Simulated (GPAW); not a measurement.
```
Na2S (Fm-3m): one start, several treatments of the self-energy
1.0
     0.00000    3.27350    3.27350
     3.27350    0.00000    3.27350
     3.27350    3.27350    0.00000
Na S
2 1
Direct
  0.25000 0.25000 0.25000
  0.75000 0.75000 0.75000
  0.00000 0.00000 0.00000
# method: DFT, PBE, plane waves, PAW (and 1 further level or step)
# program: GPAW 26.7.0
# settings of one run: cutoff 450 eV, GPAW PAW setups 1.2.1 data release, 4×4×4 k-mesh, nbands 123
# cost: 3 runs, 1.8 min in all on 4 MPI ranks of Arm Neoverse V2, shared host (the runs of this entry)
# notes: The database entry behind the starting cell differs from later determinations by our own check (about 0.15 % long). The cell and positions come from the Crystallography Open Database and are kept as given unless a step says otherwise. Bands and cutoff are finite, so the gap is not at the basis limit. The miss can reach some tenths of an eV and take either sign; the mesh is an error of its own.
# G0W0, Godby-Needs plasmon pole: 4.019 eV
# G0W0 with rALDA vertex: 4.048 eV
# known limits: not at the basis limit
```

[Paths, hosts, dates, memory and timing lines, banners, echoed tables and standing remarks are left out of the program output.]

[Logs are printed without paths, hosts, clocks, repeated set-up lines and the standing remarks that a program may print on its own settings, such as how far it seeks lower states.]

[Runs of the session that timed out or met a known fault of the program may be left out.]

[Hosts, paths, dates, database ids (printed as entryN), source tags and the programs' standing remarks are cut or masked in the printed files.]
